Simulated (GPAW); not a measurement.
# Cu K ELNES/XANES of Cu2O (Cuprite, Pn-3m) from DFT, part 3 of 4

Aim: the dependence of the Cu K near-edge features of Cu2O (Cuprite, Pn-3m) on volume.

GPAW 26.7.0; X-ray absorption from dipole matrix elements to empty bands, plane-wave PAW PBE+U.

So far. Step 4 (Spectrum with FCH, Cu atom 1): The hole costs E(hole) − E(ground) = 8973.86 eV, and the lowest empty level of the hole cell on the spectrum's mesh lies at 5.33 eV, which puts the zero at 8979.19 eV. The tabulated edge of the element is 8979 eV. The functional and the charged cell's background leave an error of a few eV in such absolute values. Step 6 (Spectrum with FCH, Cu atom 1): The scaled spectrum changes by 6 % r.m.s. The highest intensity below 24 eV goes from 13.8 eV (1.69) to 14.2 eV (1.69).

The database entry behind the starting cell differs from later determinations by our own check (0.1 to 0.3 % short, probably kX units), so it need not match the best structure at ambient conditions.

## Step 7: Supercell without a hole, the energy reference

Level of this step: plane-wave PAW DFT, PBE+U, self-consistent field (GPAW).

The cell changes for the next run, so it gets a reference energy of its own.

The cell differs from the one that the last finished run ended in (a 5.902 → 5.964 Å, b 5.902 → 5.964 Å, c 5.902 → 5.964 Å).

Input file scf.py:

```python
import numpy as np
from ase import Atoms
from ase.parallel import parprint, paropen
from gpaw import GPAW, PW, FermiDirac, Mixer, MixerDif, setup_paths
from gpaw.test import gen
setup_paths.insert(0, '.')
gen('Cu', name='nch1s', xcname='PBE', corehole=(1, 0, 0), write_xml=True)
from gpaw.mpi import world
world.barrier()

atoms = Atoms('Cu8O4',
    cell=[[4.21696675, 0, 4.21696675],
     [0, 4.21696675, 4.21696675],
     [-4.21696675, 0, 4.21696675]],
    scaled_positions=[[0.625, 0.25, 0.875],
     [0.125, 0.25, 0.375],
     [0.125, 0.75, 0.375],
     [0.625, 0.75, 0.875],
     [0.125, 0.75, 0.875],
     [0.625, 0.75, 0.375],
     [0.125, 0.25, 0.875],
     [0.625, 0.25, 0.375],
     [0.25, 0.5, 0.75],
     [0.75, 0.5, 0.25],
     [0, 0, 0],
     [0.5, 0, 0.5]],
    magmoms=[1.0, 1.0, -1.0, -1.0, 1.0, 1.0, -1.0, -1.0, 0.0, 0.0, 0.0, 0.0],
    pbc=True)
atoms.calc = calc = GPAW(legacy_gpaw=True, mode=PW(500, force_complex_dtype=True), xc='PBE', setups={'Cu': ':d,5', 0: 'nch1s:d,5'},
    kpts={'size': (4, 4, 4), 'gamma': True}, occupations=FermiDirac(0.02),
    charge=0, mixer=MixerDif(0.05, 8, 50), maxiter=150,
    convergence={'density': 0.0001, 'eigenstates': 1e-6}, txt='scf.txt')
energy = atoms.get_potential_energy() + calc.get_reference_energy()
ef = calc.get_fermi_level()
out = dict(energy=energy, fermi=ef, forces=atoms.get_forces().tolist(), magmoms=atoms.get_magnetic_moments().tolist())
parprint(f'all-electron energy {energy:.4f} eV, Fermi level {ef:.4f} eV')
ev = np.array([[calc.get_eigenvalues(k, s) for k in range(len(calc.get_ibz_k_points()))] for s in range(calc.get_number_of_spins())])
out['homo'], out['lumo'], out['counts'] = ev[ev < ef].max(), ev[ev > ef].min(), sorted(set((ev < ef).sum((0, 2)).tolist()))
out['filled'] = (ev[:, 0] < ef).sum(1).tolist()
import json
with paropen('out.json', 'w') as f:
    json.dump(out, f)
```

Run with:

```bash
> OMP_NUM_THREADS=1 mpirun -n 4 gpaw python scf.py
```

Numbers of over 12 decimals in the logs are rounded to 6 here.

Output:

```text
Input parameters:
  convergence: {density: 0.0001,
                eigenstates: 1e-06}
  kpts: {gamma: True,
         size: (4, 4, 4)}
  maxiter: 150
  mixer: {backend: pulay,
          beta: 0.05,
          method: difference,
          nmaxold: 8,
          weight: 50}
  mode: {ecut: 500.0,
         force_complex_dtype: True,
         name: pw}
  occupations: {fixmagmom: False,
                name: fermi-dirac,
[...]
*s    :     0.830641
4p(0) :    -0.025646     1.001365
*p    :     0.974354
3d(10):    -0.185175     0.276023
*d    :     0.814825
--------------------------------

Diagonalizing with gridspacing h=0.050

state   all-electron     PAW
-------------------------------
4s:      -0.169359    -0.169444
4p:      -0.025646    -0.025509
3d:      -0.185175    -0.185614
*f:                    0.070264
-------------------------------
all-electron energy -368385.1203 eV, Fermi level 5.5277 eV
[key lines of the parts left out:]
Converged after 13 iterations.
Dipole moment: (-23.138020, -0.000019, -0.000025) |e|*Ang
Free energy:    -50.095654
Fermi level: 5.52769
```

Wall time 68 s (4 MPI ranks of Intel Xeon Platinum 8488C (Sapphire Rapids), shared host); peak memory 0.51 GiB; 4.5 min of CPU time.

Reference energy: -368385.120 eV with the cores included.

## Step 8: Spectrum with FCH, Cu atom 1

Shorter bonds are expected to push antibonding states and scattering resonances up, and longer ones down; the cell is scaled to test that.

Changed against the first core-hole run: volume scale from 1 to 0.97.

Input file xas.py:

```python
import numpy as np
from ase import Atoms
from ase.parallel import parprint, paropen
from gpaw import GPAW, PW, FermiDirac, Mixer, MixerDif, setup_paths
from gpaw.test import gen
setup_paths.insert(0, '.')
gen('Cu', name='fch1s', xcname='PBE', corehole=(1, 0, 1), write_xml=True)
from gpaw.mpi import world
world.barrier()

atoms = Atoms('Cu8O4',
    cell=[[4.21696675, 0, 4.21696675],
     [0, 4.21696675, 4.21696675],
     [-4.21696675, 0, 4.21696675]],
    scaled_positions=[[0.625, 0.25, 0.875],
     [0.125, 0.25, 0.375],
     [0.125, 0.75, 0.375],
     [0.625, 0.75, 0.875],
     [0.125, 0.75, 0.875],
     [0.625, 0.75, 0.375],
     [0.125, 0.25, 0.875],
     [0.625, 0.25, 0.375],
     [0.25, 0.5, 0.75],
     [0.75, 0.5, 0.25],
     [0, 0, 0],
     [0.5, 0, 0.5]],
    magmoms=[1.0, 1.0, -1.0, -1.0, 1.0, 1.0, -1.0, -1.0, 0.0, 0.0, 0.0, 0.0],
    pbc=True)
atoms.calc = calc = GPAW(legacy_gpaw=True, mode=PW(500, force_complex_dtype=True), xc='PBE', setups={'Cu': ':d,5', 0: 'fch1s:d,5'},
    kpts={'size': (4, 4, 4), 'gamma': True}, occupations=FermiDirac(0.02),
    charge=0, mixer=MixerDif(0.05, 8, 50), maxiter=150,
    convergence={'density': 0.0001, 'eigenstates': 1e-6}, txt='scf.txt')
energy = atoms.get_potential_energy() + calc.get_reference_energy()
ef = calc.get_fermi_level()
out = dict(energy=energy, fermi=ef, forces=atoms.get_forces().tolist(), magmoms=atoms.get_magnetic_moments().tolist())
parprint(f'all-electron energy {energy:.4f} eV, Fermi level {ef:.4f} eV')
ev = np.array([[calc.get_eigenvalues(k, s) for k in range(len(calc.get_ibz_k_points()))] for s in range(calc.get_number_of_spins())])
out['homo'], out['lumo'], out['counts'] = ev[ev < ef].max(), ev[ev > ef].min(), sorted(set((ev < ef).sum((0, 2)).tolist()))
out['filled'] = (ev[:, 0] < ef).sum(1).tolist()

from ase.units import Ha
from gpaw.xas import dipole_matrix_elements
nb = int(calc.get_number_of_electrons() / 2) + 92
top, nb = nb, nb + 8 + nb // 12
nscf = calc.fixed_density(kpts={'size': (6, 6, 6), 'gamma': True}, nbands=nb,
    convergence={'bands': top, 'eigenstates': 5e-3}, maxiter=60, txt='nscf.txt')
cell = atoms.cell.array
ops = [cell.T @ U.T @ np.linalg.inv(cell.T) for U in nscf.wfs.kd.symmetry.op_scc]
filled = [56, 56]  # bands filled in the ground state, by spin
E = np.arange(-6, 34, 0.1)
fwhm = np.interp(E, [4, 25], [1.55, 3.5])
Y, X, zero, highest = 0, 0, 1e9, 1e9
for spin in range(nscf.get_number_of_spins()):
    wfs = nscf.wfs
    mine = wfs.bd.get_slice()  # this rank's bands
    A = dipole_matrix_elements(wfs.setups[0])
    eps = np.zeros((wfs.kd.nibzkpts, nb))
    d = np.zeros((3, A.shape[1], wfs.kd.nibzkpts, nb), complex)
    for kpt in wfs.kpt_u:
        if kpt.s == spin and 0 in kpt.P_ani:
            eps[kpt.k, mine] = kpt.eps_n * Ha
            d[:, :, kpt.k, mine] = (kpt.weight * wfs.nspins / 2) ** 0.5 * np.inner(A, kpt.P_ani[0])
    world.sum(eps)
    world.sum(d)
    T = np.einsum('amkn,bmkn->abkn', d, d.conj()).real
    T = sum(np.einsum('ai,ijkn,bj->abkn', R, T, R) for R in ops) / len(ops)
    empty = np.ones_like(eps, bool) & (np.arange(nb) >= filled[spin])
    zero, highest = min(zero, eps[empty].min()), min(highest, eps[:, top - 1].min())
    lines = [(eps, T, empty)] if spin == 0 else lines + [(eps, T, empty)]
for eps, T, empty in lines:
    f = np.einsum('aakn->akn', T).reshape(3, -1)
    x = eps.ravel() - zero
    w = np.interp(x, E, fwhm) / 2.35482
    g = np.exp(-0.5 * ((E[:, None] - x) / w) ** 2) / (w * (2 * np.pi) ** 0.5)
    Y = Y + (f * empty.ravel()) @ g.T
    X = X + (f * ~empty.ravel()) @ g.T
out.update(E=E.round(2).tolist(), xas=Y.tolist(), xes=X.tolist(), zero=zero, valid=highest - zero, nk=len(eps), nb=nb)
for i in range(0, len(E), 10):
    parprint(f'{E[i]:7.2f}', *(f'{v:10.3e}' for v in Y[:, i]))
import json
with paropen('out.json', 'w') as f:
    json.dump(out, f)
```

Run with:

```bash
> OMP_NUM_THREADS=1 mpirun -n 4 gpaw python xas.py
```

Output:

```text
Input parameters:
  convergence: {density: 0.0001,
                eigenstates: 1e-06}
  kpts: {gamma: True,
         size: (4, 4, 4)}
  maxiter: 150
  mixer: {backend: pulay,
          beta: 0.05,
          method: difference,
          nmaxold: 8,
          weight: 50}
  mode: {ecut: 500.0,
         force_complex_dtype: True,
         name: pw}
  occupations: {fixmagmom: False,
                name: fermi-dirac,
[...]
4s:      -0.505388    -0.505531
4p:      -0.286135    -0.286235
3d:      -0.734416    -0.734846
*f:                   -0.019789
-------------------------------
all-electron energy -359411.5430 eV, Fermi level 5.4356 eV
  -6.00  9.779e-30  9.779e-30  9.782e-30
  -5.00  5.153e-24  5.153e-24  5.155e-24
  -4.00  2.783e-19  2.783e-19  2.784e-19
  -3.00  1.598e-15  1.598e-15  1.599e-15
[...]
32.00  3.768e-07  3.768e-07  3.768e-07
  33.00  3.797e-07  3.797e-07  3.797e-07
[key lines of the parts left out:]
Converged after 15 iterations.
Dipole moment: (-23.398238, -0.325703, 0.110514) |e|*Ang
Free energy:    -93.765820
Fermi level: 5.43563
```

Run time: 4.9 min. Hardware: 4 MPI ranks; peak memory 1 GiB.

| E (eV) | first run | this run |
| --- | --- | --- |
| -2.0 | 0.00 | 0.00 |
| -1.0 | 0.00 | 0.00 |
| 0.0 | 0.01 | 0.02 |
| 1.0 | 0.23 | 0.28 |
| 2.0 | 0.85 | 0.90 |
| 3.0 | 0.93 | 0.91 |
| 4.0 | 0.61 | 0.59 |
| 5.0 | 0.47 | 0.46 |
| 6.0 | 0.52 | 0.51 |
| 7.0 | 0.63 | 0.62 |
| 8.0 | 0.79 | 0.77 |
| 9.0 | 0.88 | 0.86 |
| 10.0 | 0.91 | 0.88 |
| 11.0 | 1.03 | 0.98 |
| 12.0 | 1.31 | 1.23 |
| 13.0 | 1.62 | 1.57 |
| 14.0 | 1.68 | 1.69 |
| 15.0 | 1.63 | 1.64 |
| 16.0 | 1.59 | 1.61 |
| 17.0 | 1.44 | 1.48 |
| 18.0 | 1.23 | 1.28 |
| 19.0 | 1.07 | 1.11 |
| 20.0 | 0.94 | 0.98 |
| 21.0 | 0.83 | 0.87 |
| 22.0 | 0.76 | 0.78 |
| 23.0 | 0.75 | 0.75 |
| 24.0 | 0.76 | 0.76 |
| 25.0 | 0.79 | 0.79 |
| 26.0 | 0.82 | 0.82 |
| 27.0 | 0.86 | 0.85 |
| 28.0 | 0.95 | 0.92 |
| 29.0 | 1.07 | 1.02 |
| 30.0 | 1.13 | 1.11 |
| 31.0 | 1.12 | 1.13 |
| 32.0 | 1.11 | 1.10 |

Against the first run the r.m.s. difference is 3 %. The highest intensity below 24 eV goes from 13.8 eV (1.69) to 14.0 eV (1.69).

The photon energy of the zero moves by +0.14 eV.

## Step 9: Reference energy of the supercell

The cell changes for the next run, so it gets a reference energy of its own.

The cell differs from the one that the last finished run ended in (a 5.964 → 6.084 Å, b 5.964 → 6.084 Å, c 5.964 → 6.084 Å).

scf.py: that of step 7 with these lines changed.

```diff
@@ -11,5 +11,5 @@
 atoms = Atoms('Cu8O4',
-    cell=[[4.21696675, 0, 4.21696675],
-     [0, 4.21696675, 4.21696675],
-     [-4.21696675, 0, 4.21696675]],
+    cell=[[4.30218096, 0, 4.30218096],
+     [0, 4.30218096, 4.30218096],
+     [-4.30218096, 0, 4.30218096]],
     scaled_positions=[[0.625, 0.25, 0.875],
```

Run with:

```bash
> OMP_NUM_THREADS=1 mpirun -n 4 gpaw python scf.py
```

Output:

```text
Input parameters:
  convergence: {density: 0.0001,
                eigenstates: 1e-06}
  kpts: {gamma: True,
         size: (4, 4, 4)}
  maxiter: 150
  mixer: {backend: pulay,
          beta: 0.05,
          method: difference,
          nmaxold: 8,
          weight: 50}
  mode: {ecut: 500.0,
         force_complex_dtype: True,
         name: pw}
  occupations: {fixmagmom: False,
                name: fermi-dirac,
[...]
*s    :     0.830641
4p(0) :    -0.025646     1.001365
*p    :     0.974354
3d(10):    -0.185175     0.276023
*d    :     0.814825
--------------------------------

Diagonalizing with gridspacing h=0.050

state   all-electron     PAW
-------------------------------
4s:      -0.169359    -0.169444
4p:      -0.025646    -0.025509
3d:      -0.185175    -0.185614
*f:                    0.070264
-------------------------------
all-electron energy -368385.4885 eV, Fermi level 4.7317 eV
[key lines of the parts left out:]
Converged after 13 iterations.
Dipole moment: (-23.014827, -0.000029, -0.000038) |e|*Ang
Free energy:    -50.463926
Fermi level: 4.73169
```

Elapsed: 68 s, on 4 MPI ranks; peak memory 0.49 GiB.

Reference energy: -368385.488 eV with the cores included.

## Step 10: Spectrum with FCH, Cu atom 1

Shorter bonds are expected to push antibonding states and scattering resonances up, and longer ones down; the cell is scaled to test that.

Changed against the first core-hole run: volume scale from 1 to 1.03.

xas.py: that of step 8 with these lines changed.

```diff
@@ -11,5 +11,5 @@
 atoms = Atoms('Cu8O4',
-    cell=[[4.21696675, 0, 4.21696675],
-     [0, 4.21696675, 4.21696675],
-     [-4.21696675, 0, 4.21696675]],
+    cell=[[4.30218096, 0, 4.30218096],
+     [0, 4.30218096, 4.30218096],
+     [-4.30218096, 0, 4.30218096]],
     scaled_positions=[[0.625, 0.25, 0.875],
@@ -42,3 +42,3 @@
 from gpaw.xas import dipole_matrix_elements
-nb = int(calc.get_number_of_electrons() / 2) + 92
+nb = int(calc.get_number_of_electrons() / 2) + 98
 top, nb = nb, nb + 8 + nb // 12
```

Run with:

```bash
> OMP_NUM_THREADS=1 mpirun -n 4 gpaw python xas.py
```

Output:

```text
Input parameters:
  convergence: {density: 0.0001,
                eigenstates: 1e-06}
  kpts: {gamma: True,
         size: (4, 4, 4)}
  maxiter: 150
  mixer: {backend: pulay,
          beta: 0.05,
          method: difference,
          nmaxold: 8,
          weight: 50}
  mode: {ecut: 500.0,
         force_complex_dtype: True,
         name: pw}
  occupations: {fixmagmom: False,
                name: fermi-dirac,
[...]
4s:      -0.505388    -0.505531
4p:      -0.286135    -0.286235
3d:      -0.734416    -0.734846
*f:                   -0.019789
-------------------------------
all-electron energy -359411.3523 eV, Fermi level 4.6792 eV
  -6.00  7.418e-30  7.418e-30  7.421e-30
  -5.00  3.948e-24  3.948e-24  3.950e-24
  -4.00  2.158e-19  2.158e-19  2.159e-19
  -3.00  1.253e-15  1.253e-15  1.253e-15
[...]
32.00  3.924e-07  3.924e-07  3.924e-07
  33.00  4.192e-07  4.192e-07  4.192e-07
[key lines of the parts left out:]
Converged after 15 iterations.
Dipole moment: (-23.294639, -0.338080, 0.119981) |e|*Ang
Free energy:    -93.575081
Fermi level: 4.67921
```

It took 5 min on 4 MPI ranks; peak memory 1.1 GiB; 20 min of CPU time.

| E (eV) | first run | this run |
| --- | --- | --- |
| -2.0 | 0.00 | 0.00 |
| -1.0 | 0.00 | 0.00 |
| 0.0 | 0.01 | 0.01 |
| 1.0 | 0.23 | 0.20 |
| 2.0 | 0.85 | 0.81 |
| 3.0 | 0.93 | 0.94 |
| 4.0 | 0.61 | 0.62 |
| 5.0 | 0.47 | 0.48 |
| 6.0 | 0.52 | 0.53 |
| 7.0 | 0.63 | 0.65 |
| 8.0 | 0.79 | 0.81 |
| 9.0 | 0.88 | 0.90 |
| 10.0 | 0.91 | 0.94 |
| 11.0 | 1.03 | 1.08 |
| 12.0 | 1.31 | 1.38 |
| 13.0 | 1.62 | 1.66 |
| 14.0 | 1.68 | 1.67 |
| 15.0 | 1.63 | 1.62 |
| 16.0 | 1.59 | 1.57 |
| 17.0 | 1.44 | 1.39 |
| 18.0 | 1.23 | 1.18 |
| 19.0 | 1.07 | 1.02 |
| 20.0 | 0.94 | 0.89 |
| 21.0 | 0.83 | 0.80 |
| 22.0 | 0.76 | 0.75 |
| 23.0 | 0.75 | 0.75 |
| 24.0 | 0.76 | 0.77 |
| 25.0 | 0.79 | 0.80 |
| 26.0 | 0.82 | 0.83 |
| 27.0 | 0.86 | 0.89 |
| 28.0 | 0.95 | 1.00 |
| 29.0 | 1.07 | 1.10 |
| 30.0 | 1.13 | 1.14 |
| 31.0 | 1.12 | 1.12 |
| 32.0 | 1.11 | 1.14 |

Against the first run the r.m.s. difference is 3 %. The highest intensity below 24 eV goes from 13.8 eV (1.69) to 13.4 eV (1.69).

The photon energy of the zero moves by -0.13 eV.

## Step 11: Reference energy of the supercell

The cell changes for the next run, so it gets a reference energy of its own.

The cell differs from the one that the last finished run ended in (a 6.084 → 6.143 Å, b 6.084 → 6.143 Å, c 6.084 → 6.143 Å).

scf.py: that of step 9 with these lines changed.

```diff
@@ -11,5 +11,5 @@
 atoms = Atoms('Cu8O4',
-    cell=[[4.30218096, 0, 4.30218096],
-     [0, 4.30218096, 4.30218096],
-     [-4.30218096, 0, 4.30218096]],
+    cell=[[4.34355062, 0, 4.34355062],
+     [0, 4.34355062, 4.34355062],
+     [-4.34355062, 0, 4.34355062]],
     scaled_positions=[[0.625, 0.25, 0.875],
```

Run with:

```bash
> OMP_NUM_THREADS=1 mpirun -n 4 gpaw python scf.py
```

Output:

```text
Input parameters:
  convergence: {density: 0.0001,
                eigenstates: 1e-06}
  kpts: {gamma: True,
         size: (4, 4, 4)}
  maxiter: 150
  mixer: {backend: pulay,
          beta: 0.05,
          method: difference,
          nmaxold: 8,
          weight: 50}
  mode: {ecut: 500.0,
         force_complex_dtype: True,
         name: pw}
  occupations: {fixmagmom: False,
                name: fermi-dirac,
[...]
*s    :     0.830641
4p(0) :    -0.025646     1.001365
*p    :     0.974354
3d(10):    -0.185175     0.276023
*d    :     0.814825
--------------------------------

Diagonalizing with gridspacing h=0.050

state   all-electron     PAW
-------------------------------
4s:      -0.169359    -0.169444
4p:      -0.025646    -0.025509
3d:      -0.185175    -0.185614
*f:                    0.070264
-------------------------------
all-electron energy -368385.5573 eV, Fermi level 4.3834 eV
[key lines of the parts left out:]
Converged after 13 iterations.
Dipole moment: (-22.946727, -0.000035, -0.000046) |e|*Ang
Free energy:    -50.532650
Fermi level: 4.38343
```

The job ended after 68 s (4 MPI ranks; peak memory 0.49 GiB).

Reference energy: -368385.557 eV with the cores included.

(Part 3 of 4 ends here.)

[Banner, clock and machine lines of the logs are left out without a mark of their own.]

[Logs are printed without paths, hosts, clocks, repeated set-up lines and the standing remarks that a program may print on its own settings, such as how far it seeks lower states.]

[Hosts, paths, dates, database ids (printed as entryN), source tags and the programs' standing remarks are cut or masked in the printed files.]

[Lists of maxima count a maximum above −3 eV only where it reaches 4 % of the highest in the window and stands out from its surroundings by 2 % of it (1.5 % where it reaches 55 %); shoulders and weaker maxima are passed over, and of the rest the first, up to two pre-edge ones and the few strongest are named.]
